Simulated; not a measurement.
Entries from a set of simulations; values are calculated unless marked as measured.

**Phonon-limited resistivity of GdPd3 (Pm-3m)**

It takes space group Pm-3m (No. 221, cubic). The conventional cell has a = 4.070 Å, b = 4.070 Å, c = 4.070 Å, α = 90.00°, β = 90.00°, γ = 90.00°. Gd has 12 Pd at 2.88 Å nearest. Nearest to Pd lie 8 Pd at 2.88 Å and 4 Gd at 2.88 Å. Farther neighbours are not listed.

```xyz
4
Lattice="4.0698 0.0000 0.0000 0.0000 4.0698 0.0000 0.0000 0.0000 4.0698" Properties=species:S:1:pos:R:3 pbc="T T T"
Gd    0.0000    0.0000    0.0000
Pd    0.0000    2.0349    2.0349
Pd    2.0349    0.0000    2.0349
Pd    2.0349    2.0349    0.0000
```

```yaml
method: DFT PBEsol, scalar-relativistic, plane waves, PAW, the trivalent lanthanide norm-conserving with 4f in the core
program: unnamed code
settings_of_one_run: cutoff 707.496 eV, 8×8×8 k-mesh, Methfessel-Paxton occupations, smearing width 0.2 eV, 12×12×12 scattering mesh, 2×2×2 q-mesh
cost: 7 runs, 18 min in all on 4 threads of Arm Neoverse V2, shared host (the runs of this entry)
notes: The files freeze the 4f shell of Gd into the core, so its moment is left out. The program’s warnings: mixed PAW set and pseudo functional mismatch. In the run quoted no mode is imaginary at the wavevectors of the 2×2×2 mesh; wavevectors off that mesh are interpolated. Only scattering by harmonic phonons counts; impurities, grain boundaries and thermal expansion are left out.
run: PBEsol, q 2×2×2, k 8×8×8, scattering 12×12×12
coupling_constant_lambda: 0.177
log_mean_phonon_energy_omega_log: 12.3 meV
states_at_the_fermi_level: 0.975 states/eV/spin/cell
resistivity_at_300_k: 9.61 μΩ cm
drude_plasma_energy: 4.81 eV
resistivity_times_mean_free_path: 14.0 × 10⁻¹⁶ Ω m²
hall_coefficient_at_300_k: 15 × 10⁻¹¹ m³/C
change_between_its_two_finest_scattering_meshes: λ 520 %, resistivity at 300 K 2 %
time_of_that_run: 7 min
mean_coupling_lambda_at_the_supercell_s_wavevectors_pbesol_k_6x6x6_width_0p298_ev: 0.313; 0.208 on the denser mesh 8×8×8
```

On the last rung that gave a resistivity at the base settings (q 2×2×2, k 8×8×8, scattering 12×12×12), GdPd3 (Pm-3m) has λ = 0.18 and a phonon-limited resistivity of 9.61 μΩ cm at 300 K. Couplings at a small supercell's wavevectors rest on few pairs of levels; they show trends and are no converged coupling constant.

[Logs are printed without paths, hosts, clocks, repeated set-up lines and the standing remarks that a program may print on its own settings, such as how far it seeks lower states.]

[Hosts, paths, dates, database ids (printed as entryN), source tags and the programs' standing remarks are cut or masked in the printed files.]
